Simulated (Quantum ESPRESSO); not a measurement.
## PbSe: pressure against volume, fitted and tested on a withheld row

System: PbSe, 1 Pb and 1 Se in the cell, space group Fm-3m. From the study “Grüneisen parameters and expansion of PbSe (Fm-3m)”.

Method: DFT PBE, scalar-relativistic, plane waves, GBRV ultrasoft pseudopotentials (Quantum ESPRESSO 7.5). Settings shared by all rows: cutoff 40 Ry, 10×10×10 k-mesh, Gaussian occupations, smearing width 0.002 Ry, SCF threshold 1.00e-12 Ry. Imaginary modes appear at V/V0 = 1.03 and 1.05, so too few stable volumes remain for a free-energy fit. The supercell is 7.3 Å across at its narrowest and was not tested against a larger one: only its own wavevectors are exact, and acoustic branches between them, with the entropy at low temperature, can be off.

Each row is one run; the cell is scaled evenly and the fractional positions agree within 0.0002.

Results; the value marked ? is withheld (times on 4 MPI ranks of Arm Neoverse V1, shared host):

| volume (Å³/atom) | pressure (GPa) | time |
| --- | --- | --- |
| 29.083 | 1.523 | 11 s |
| 29.533 | 0.728 | 11 s |
| 29.982 | -0.004 | 11 s |
| 30.432 | -0.679 | 11 s |
| 30.882 | ? | 11 s |
| 31.481 | -2.055 | 12 s |

Q: Choose a law, fit it, and give the withheld pressure (volume = 30.882 Å³/atom).

**Law.** The bulk modulus is B = −dP/d ln V, and it changes with volume, so the pressure is fitted as a parabola in u = ln(V/30.432). In symbols, P = c0 + c1 u + c2 u², with pressure in GPa.

**Fit.** Least squares on 5 rows gives c0 = -0.68078, c1 = -43.9801 and c2 = 101.553.

| volume (Å³/atom) | u | computed | fit | computed − fit |
| --- | --- | --- | --- | --- |
| 29.083 | -0.045341 | 1.523 | 1.5221 | 0.0009 |
| 29.533 | -0.029986 | 0.728 | 0.7293 | -0.0013 |
| 29.982 | -0.014897 | -0.004 | -0.0030 | -0.0010 |
| 30.432 | 0 | -0.679 | -0.6808 | 0.0018 |
| 31.481 | 0.03389 | -2.055 | -2.0546 | -0.0004 |

At V = 30.432, where u = 0, the slope gives B = −dP/d ln V = 44 GPa. The fit crosses zero pressure at u = -0.015, V = 29.98 Å³/atom.

**Prediction.** At volume = 30.882 Å³/atom, u = 0.014679, so the law predicts -1.3045 GPa. The computed value is -1.301 GPa, 0.0035 above the prediction (0.3 % of it). The row lies between fitted rows, so this is an interpolation. The miss is 3 times the rms residual of the fit, 0.0012.

[Hosts, paths, dates, database ids (printed as entryN), source tags and the programs' standing remarks are cut or masked in the printed files.]

[A step with changed settings may run another functional than the one named; its input shows which.]
